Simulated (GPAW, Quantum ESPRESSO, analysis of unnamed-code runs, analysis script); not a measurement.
Entries from a set of simulations; values are calculated unless marked as measured.

Al2O3 (R-3c):H_i, transition levels from a 80-atom cell (GPAW). The cell holds 81 atoms: 32 Al, 48 O and 1 H. Cell: a = 10.292 Å, b = 10.292 Å, c = 10.292 Å, α = 55.4°, β = 55.4°, γ = 55.4°. It derives from Al2O3 (space group R-3c). Nearest the centre at fractional (0.731, 0.199, 0.496): O49 at 1.03 Å, H81 at 1.46 Å, Al54 at 1.56 Å, Al41 at 1.73 Å, O80 at 1.82 Å, O58 at 1.86 Å, O46 at 2.27 Å, Al53 at 2.28 Å. The calculation used GPAW plane-wave PAW DFT, PBEsol; relaxation of all atoms of a defect supercell (and 2 further levels or steps) in GPAW 26.7.0 and analysis script, with k points one point (1/4, 1/4, 1/4), mode pw, nbands 201, convergence density: 1e-05, forces: 0.001, cutoff 550 eV, ecut scale 550, twin task dl-5b6d3fdbcb1dab72, cell from relaxed with Quantum ESPRESSO at this level in an earlier run in one of its runs. The gap of the host is 5.98 eV and the formation energy at charge plus 1, Fermi level at the valence top, the exchanged atoms from their elements is -1.42 eV. It took 3 runs, 54 min in all on 4 MPI ranks of Arm Neoverse V2, shared host (the runs of this entry). With GPAW, H_i has no stable level inside the gap between charges 0 and +1, with (+1/0) at 5.99 (just past the conduction bottom) eV from the valence top, in a gap of 5.98 eV (charges 0 to +1 were run). The largest correction, 0.210 eV at charge +1, is 0.227 eV from the point charge and -0.017 eV from the shift. Of the steps between neighbouring charges, (+1/0) (5.99 eV) lies outside the gap. Where such a step puts a carrier into a host band, it costs more at these k-points than at the band edge (no band-filling term is applied), and its value means little; where the carrier stays bound, the too small gap or a large relaxation puts the step outside. Runs at charge −1 gave no result, so steps to that charge are missing. What this leaves open: one k-point off the zone centre stands for the whole zone; PBEsol makes the gap too small and tends to spread out bound carriers.

[Hosts, paths, dates, database ids (printed as entryN), source tags and the programs' standing remarks are cut or masked in the printed files.]

[This study's Quantum ESPRESSO runs used version 7.5.]
